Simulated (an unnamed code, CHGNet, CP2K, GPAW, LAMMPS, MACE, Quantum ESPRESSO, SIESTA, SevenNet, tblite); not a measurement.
## Quantum ESPRESSO runs on glassy 62SiO2-21B2O3-8Na2O-8MgO (mol %) (80 atoms)

How do the settings of Quantum ESPRESSO change the result for glassy 62SiO2-21B2O3-8Na2O-8MgO (mol %) (80 atoms)? A plane-wave run serves as the yardstick.

Method: the method is named at each step, in Quantum ESPRESSO 7.5.

## 1. The starting structure

The cell holds 80 atoms: 15 Si, 10 B, 4 Na, 2 Mg and 49 O. Cell: a = 9.864 Å, b = 9.864 Å, c = 9.864 Å, α = 90.0°, β = 90.0°, γ = 90.0°. 80 atoms (15 Si, 10 B, 4 Na, 2 Mg, 49 O) placed at random at 2.23 g/cm³, melted at 3000 K for 20 ps at fixed volume with the Buckingham and Coulomb pair potential of Guillot and Sator (Geochim. Cosmochim. Acta 71, 1249 (2007)) with the boron terms of Wang et al. (J. Non-Cryst. Solids 498, 294 (2018)). Quenched from 3000 K to 300 K at 50 K/ps and fixed volume, held 10 ps at zero pressure, then minimised at fixed cell.

The yardstick, on the same geometry:

```
method                                           : Kohn-Sham DFT, PBE, PAW, plane waves (unnamed code); cutoff 420 eV, Γ point, fermi-dirac smearing of 0.05 eV; PAW set soft_2
r.m.s. force component                           : 0.8803 eV/Å
longest force                                    : 3.89 eV/Å
pressure                                         : 0.1522 GPa
gap (highest filled to lowest empty level) : 1.799 eV
SCF cycles                                       : 10
time                                             : 10 s on 4 threads of Arm Neoverse V2, shared host
CPU time                                         : 39 s
```

## 2. PBE, sssp-1.3.0-efficiency, 60/480 Ry

Method: Kohn-Sham DFT, PBE, SSSP efficiency 1.3.0 pseudopotentials, plane waves.

Input file pw.in:

```
&control
  calculation = 'scf'
  pseudo_dir = './pseudo'
  outdir = './tmp'
  disk_io = 'none'
  tprnfor = .true.
  tstress = .true.
/
&system
  ibrav = 0
  nat = 80
  ntyp = 5
  ecutwfc = 60
  ecutrho = 480
  nosym = .true.
  occupations = 'smearing'
  smearing = 'fd'
  degauss = 0.003675
/
&electrons
  conv_thr = 4.0e-07
  electron_maxstep = 100
  mixing_beta = 0.4
  mixing_mode = 'plain'
  diagonalization = 'david'
/
ATOMIC_SPECIES
Si 28.085 Si.upf
B 10.810 B.upf
Na 22.990 Na.upf
Mg 24.305 Mg.upf
O 15.999 O.upf
CELL_PARAMETERS angstrom
9.86421 0.00000 0.00000
0.00000 9.86421 0.00000
0.00000 0.00000 9.86421
ATOMIC_POSITIONS crystal
Si 0.34378 0.03819 0.50832
Si 0.01744 0.04948 0.28871
Si 0.67708 0.32850 0.48430
Si 0.90288 0.65090 0.10724
Si 0.92557 0.44759 0.34335
Si 0.42980 0.53790 0.45150
Si 0.13729 0.57099 0.52649
Si 0.70200 0.04741 0.18205
Si 0.08236 0.14721 0.59032
Si 0.19358 0.55296 0.04996
Si 0.74969 0.87094 0.66826
Si 0.23030 0.69928 0.79496
Si 0.11626 0.28482 0.13218
Si 0.01629 0.91950 0.81418
Si 0.61359 0.59713 0.14222
B 0.37227 0.69479 0.20192
B 0.43818 0.96871 0.24639
B 0.49329 0.73133 0.66218
B 0.88874 0.35509 0.69216
B 0.16692 0.83451 0.40646
B 0.55245 0.32349 0.79632
B 0.87239 0.92818 0.03006
B 0.91542 0.35906 0.95598
B 0.59373 0.10155 0.62334
B 0.66290 0.32246 0.06475
Na 0.27928 0.35818 0.74326
Na 0.53155 0.02237 0.90344
Na 0.70903 0.57116 0.81459
Na 0.42857 0.27719 0.22775
Mg 0.61020 0.80976 0.40157
Mg 0.22408 0.89967 0.12794
O 0.28308 0.49168 0.52012
O 0.70265 0.02806 0.69195
O 0.13174 0.63965 0.67592
O 0.99643 0.27299 0.65182
O 0.86096 0.04867 0.23764
O 0.80986 0.35577 0.04931
O 0.50783 0.44905 0.75221
O 0.74881 0.63228 0.04983
O 0.23872 0.68787 0.13492
O 0.00464 0.48478 0.48453
O 0.02712 0.11624 0.43842
O 0.02838 0.35213 0.25560
O 0.76805 0.36714 0.62034
O 0.64902 0.65090 0.29299
O 0.92865 0.81273 0.08872
O 0.38554 0.58423 0.29873
O 0.39637 0.00686 0.11176
O 0.14335 0.82426 0.86248
O 0.05848 0.02104 0.69369
O 0.24026 0.90678 0.50350
O 0.25145 0.57281 0.89802
O 0.10057 0.90537 0.30364
O 0.14890 0.69666 0.42157
O 0.11879 0.12656 0.17924
O 0.95872 0.00174 0.94617
[... 20 atom lines left out ...]
O 0.88224 0.83570 0.76258
O 0.73583 0.95950 0.04205
O 0.48364 0.00636 0.58803
O 0.59361 0.43448 0.13143
K_POINTS gamma
```

Launch:

```bash
OMP_NUM_THREADS=1 mpirun -np 4 pw.x -in pw.in > output.txt
```

The program printed:

```text
Program PWSCF
     gamma-point specific algorithms are used
     one sub-group per band group will be used
     scalapack distributed-memory algorithm (size of sub-group:  2*  2 procs)
     Parallelization info
     sticks:   dense  smooth     PW     G-vecs:    dense   smooth      PW
     Min        3308    1652    411               287308   101580   12679
     Max        3310    1654    414               287318   101590   12690
     Sum       13237    6613   1649              1149261   406343   50733
     bravais-lattice index     =            0
     lattice parameter (alat)  =      18.6407  a.u.
     unit-cell volume          =    6477.1437 (a.u.)^3
     number of atoms/cell      =           80
     number of atomic types    =            5
     number of electrons       =       424.00
     number of Kohn-Sham states=          254
     kinetic-energy cutoff     =      60.0000  Ry
     charge density cutoff     =     480.0000  Ry
     scf convergence threshold =      4.0E-07
     mixing beta               =       0.4000
     number of iterations used =            8  plain     mixing
     Exchange-correlation= SLA  PW   PBX  PBC
                           (   1   4   3   4   0   0   0)
     crystal axes: (cart. coord. in units of alat)
               a(1) = (   1.000000   0.000000   0.000000 )
               a(2) = (   0.000000   1.000000   0.000000 )
               a(3) = (   0.000000   0.000000   1.000000 )
     reciprocal axes: (cart. coord. in units 2 pi/alat)
               b(1) = (  1.000000  0.000000  0.000000 )
               b(2) = (  0.000000  1.000000  0.000000 )
               b(3) = (  0.000000  0.000000  1.000000 )
     PseudoPot. # 1 for Si:
     Pseudo is Ultrasoft + core correction, Zval =  4.0
     PseudoPot. # 2 for B :
     Pseudo is Ultrasoft + core correction, Zval =  3.0
     PseudoPot. # 3 for Na:
     Pseudo is Ultrasoft, Zval =  9.0
     PseudoPot. # 4 for Mg:
     Pseudo is Projector augmented-wave + core cor, Zval =  2.0
     PseudoPot. # 5 for O :
     Pseudo is Projector augmented-wave + core cor, Zval =  6.0
     atomic species   valence    mass     pseudopotential
     Si                4.00    28.08500     Si( 1.00)
     B                 3.00    10.81000     B ( 1.00)
     Na                9.00    22.99000     Na( 1.00)
     Mg                2.00    24.30500     Mg( 1.00)
     O                 6.00    15.99900     O ( 1.00)
     No symmetry found
   Cartesian axes
     number of k points=     1  Fermi-Dirac smearing, width (Ry)=  0.0037
                       cart. coord. in units 2pi/alat
        k(    1) = (   0.0000000   0.0000000   0.0000000), wk =   2.0000000
     Dense  grid:   574631 G-vectors     FFT dimensions: ( 135, 135, 135)
     Smooth grid:   203172 G-vectors     FFT dimensions: (  96,  96,  96)
     Initial potential from superposition of free atoms
     starting charge     423.9617, renormalised to     424.0000
     Starting wfcs are  324 randomized atomic wfcs
     Self-consistent Calculation
     iteration #  1     ecut=    60.00 Ry     beta= 0.40
     total energy              =   -2728.77254131 Ry
     estimated scf accuracy    <      18.09254089 Ry
     iteration #  2     ecut=    60.00 Ry     beta= 0.40
     total energy              =   -2732.76894045 Ry
     estimated scf accuracy    <       0.69108866 Ry
     iteration #  3     ecut=    60.00 Ry     beta= 0.40
     total energy              =   -2732.80419031 Ry
     estimated scf accuracy    <       0.29602638 Ry
     iteration #  4     ecut=    60.00 Ry     beta= 0.40
     total energy              =   -2732.84078837 Ry
     estimated scf accuracy    <       0.04697879 Ry
     iteration #  5     ecut=    60.00 Ry     beta= 0.40
     total energy              =   -2732.83760856 Ry
     estimated scf accuracy    <       0.01303434 Ry
     iteration #  6     ecut=    60.00 Ry     beta= 0.40
     total energy              =   -2732.83995259 Ry
     estimated scf accuracy    <       0.00074771 Ry
     iteration #  7     ecut=    60.00 Ry     beta= 0.40
     total energy              =   -2732.84060568 Ry
     estimated scf accuracy    <       0.00048216 Ry
     iteration #  8     ecut=    60.00 Ry     beta= 0.40
     total energy              =   -2732.84067481 Ry
     estimated scf accuracy    <       0.00002518 Ry
     iteration #  9     ecut=    60.00 Ry     beta= 0.40
     total energy              =   -2732.84068954 Ry
     estimated scf accuracy    <       0.00001765 Ry
     iteration # 10     ecut=    60.00 Ry     beta= 0.40
     total energy              =   -2732.84069253 Ry
     estimated scf accuracy    <       0.00000095 Ry
     iteration # 11     ecut=    60.00 Ry     beta= 0.40
     total energy              =   -2732.84069348 Ry
     estimated scf accuracy    <       0.00000059 Ry
     iteration # 12     ecut=    60.00 Ry     beta= 0.40
     End of self-consistent calculation
          k = 0.0000 0.0000 0.0000 ( 25367 PWs)   bands (ev):
   -46.9792 -46.5092 -46.1509 -45.9079 -18.9421 -18.8905 -18.8602 -18.4751
   -18.4515 -18.3796 -18.1119 -18.0826 -18.0174 -17.8720 -17.8676 -17.8075
   -17.7929 -17.5057 -17.3494 -17.1892 -16.9891 -16.9032 -16.8616 -16.7232
   -16.5613 -16.5202 -16.3990 -16.3332 -16.2258 -16.2062 -16.0950 -16.0302
   -15.9284 -15.8551 -15.7739 -15.7082 -15.6298 -15.5574 -15.4845 -15.4504
   -15.4359 -15.3982 -15.3535 -15.3295 -15.2966 -15.2471 -15.1659 -15.1031
   -15.0438 -14.8624 -14.7244 -14.6558 -14.4962 -14.2174 -14.0312 -13.9237
   -13.7732 -13.7342 -13.6945 -13.4195 -12.8937 -12.2958 -11.9921 -11.5018
   -11.3847  -7.1522  -6.8083  -6.6040  -6.4520  -6.0031  -5.8060  -5.7736
    -5.6098  -5.5000  -5.2067  -5.1244  -5.0808  -4.9550  -4.7253  -4.6217
    -4.5425  -4.2950  -4.2138  -4.1258  -3.9901  -3.9618  -3.8333  -3.7276
    -3.6485  -3.5945  -3.5338  -3.4780  -3.4431  -3.3714  -3.3144  -3.2110
[...]
4.3075   4.3524   4.5823   5.2063   7.0102   8.1480   8.6056   8.8524
     9.1089   9.1860   9.2745   9.4270   9.5019   9.6074   9.8132   9.9301
    10.1546  10.1877  10.2356  10.3597  10.4939  10.6908  10.7278  10.8616
    10.9341  10.9863  11.0567  11.1007  11.1848  11.2939  11.3177  11.4635
    11.5032  11.5346  11.6038  11.6805  11.7858  11.8567  11.9102  12.0089
    12.0855  12.1032  12.1898  12.2190  12.3292  12.3692
     the Fermi energy is     6.1082 ev
!    total energy              =   -2732.84069368 Ry
     estimated scf accuracy    <       0.00000007 Ry
     smearing contrib. (-TS)   =      -0.00000000 Ry
     internal energy E=F+TS    =   -2732.84069368 Ry
     The total energy is F=E-TS. E is the sum of the following terms:
     one-electron contribution =   -1255.53520405 Ry
     hartree contribution      =     850.39411348 Ry
     xc contribution           =    -555.36875386 Ry
     ewald contribution        =   -1244.36908396 Ry
     one-center paw contrib.   =    -527.96176529 Ry
     convergence has been achieved in  12 iterations
     Forces acting on atoms (cartesian axes, Ry/au):
     atom    1 type  1   force =     0.01603051   -0.03395155   -0.05223437
     atom    2 type  1   force =    -0.03320170    0.03082166    0.07670821
     atom    3 type  1   force =     0.01739840   -0.03722055    0.03820202
     atom    4 type  1   force =    -0.03735896   -0.03247889    0.03330105
     atom    5 type  1   force =     0.00101061    0.00703294   -0.05343001
     atom    6 type  1   force =     0.00098511    0.03593009   -0.04781522
     atom    7 type  1   force =     0.02959237    0.05732870   -0.02932516
     atom    8 type  1   force =    -0.00842586    0.03684940   -0.03142344
     atom    9 type  1   force =    -0.03817261   -0.03559156   -0.02001791
     atom   10 type  1   force =    -0.04393243    0.03933545    0.00096136
     atom   11 type  1   force =     0.00893740    0.06190936   -0.12796664
     atom   12 type  1   force =     0.01009817   -0.02126984   -0.05130749
[...]
atom   76 type  5   force =     0.02489401    0.03390176    0.02470428
     atom   77 type  5   force =     0.01166651   -0.03162098    0.02259372
     atom   78 type  5   force =     0.02126259   -0.00767341   -0.01407638
     atom   79 type  5   force =    -0.03365609   -0.02470877    0.00815341
     atom   80 type  5   force =    -0.01779450   -0.04135499    0.01078510
     Total force =     0.531158     Total SCF correction =     0.000445
     Computing stress (Cartesian axis) and pressure
          total   stress  (Ry/bohr**3)                   (kbar)     P=        0.68
  -0.00011944   0.00000764  -0.00005377          -17.57        1.12       -7.91
   0.00000764  -0.00001701   0.00003324            1.12       -2.50        4.89
  -0.00005377   0.00003324   0.00015036           -7.91        4.89       22.12
     Message from routine punch:
     Nothing written, as per user request (disk_io='none')
```

Banners, paths, timers and routine set-up lines are dropped from the logs unmarked, and long logs keep their key lines alone; longer cuts are marked.

Compared with the plane-wave run:

| Quantity | Value |
| --- | --- |
| r.m.s. force component | 0.8815 eV/Å |
| r.m.s. difference of force components | 28.95 meV/Å |
| longest difference of force vectors | 102.9 meV/Å |
| force difference over r.m.s. force | 3.289 % |
| slope of forces against the reference's | 1.001 |
| correlation of force components | 0.9995 |
| gap (highest filled to lowest empty level) | 1.804 eV |
| gap difference | 0.0047 eV |
| pressure | 0.0683 GPa |
| pressure difference | -0.0839 GPa |

Length of the force difference by element (eV/Å):

```
element  atoms   mean   most
      B     10  0.016  0.028
     Mg      2  0.038  0.056
     Na      4  0.012  0.016
      O     49  0.055   0.10
     Si     15  0.017  0.034
```

Levels nearest the highest filled one (eV from it): -1.91, -1.79, -1.73, -1.71, -1.49, -1.30, -1.23, -1.11, -0.90, -0.85, -0.62, 0.00, 1.80, 2.94, 3.40, 3.65, 3.90, 3.98, 4.07, 4.22, 4.30, 4.40, 4.61, 4.72.

Local excerpt of 12 atoms (numbers count through the whole input) about Si13, which bears the longest force; x, y, z are measured from there.

```
atom      x      y      z  distance (Å)  bonds     Fx     Fy  Fz (eV/Å)
Si13   0.00   0.00   0.00          0.00      4  -3.38   1.82       0.40
 O65  -0.79   0.09  -1.42          1.63      2   0.57  -0.22      -0.66
 O55   0.02  -1.56   0.46          1.63      2   0.87  -0.62      -0.53
 O43  -0.87   0.66   1.22          1.64      2   0.41  -0.57       0.20
 O60   1.14   1.17  -0.21          1.65      3   1.34  -0.93       0.09
 B23  -1.98   0.73  -1.74          2.74      3  -2.37  -1.05       1.07
Si10   0.76   2.64  -0.81          2.87      4  -1.13   1.01       0.02
 Si2  -0.97  -2.32   1.54          2.95      4  -0.85   0.79       1.97
 O62  -0.88   2.79  -0.99          3.09      2   0.20   0.25      -0.52
 O37  -3.02   0.70  -0.82          3.21      2   2.10   0.03      -0.86
Na29   3.08  -0.08   0.94          3.22      4   0.50  -0.05      -0.08
 Si5  -1.88   1.61   2.08          3.23      4   0.03   0.18      -1.37
```

Forces lie 3.3 % from the reference's.

(Continued in part 2 of 2.)

[Also dropped from logs without a mark: logging warnings of Python, and SIESTA's first energy breakdown and zero terms.]

[Logs are printed without paths, hosts, clocks, repeated set-up lines and the standing remarks that a program may print on its own settings, such as how far it seeks lower states.]

[Hosts, paths, dates, database ids (printed as entryN), source tags and the programs' standing remarks are cut or masked in the printed files.]
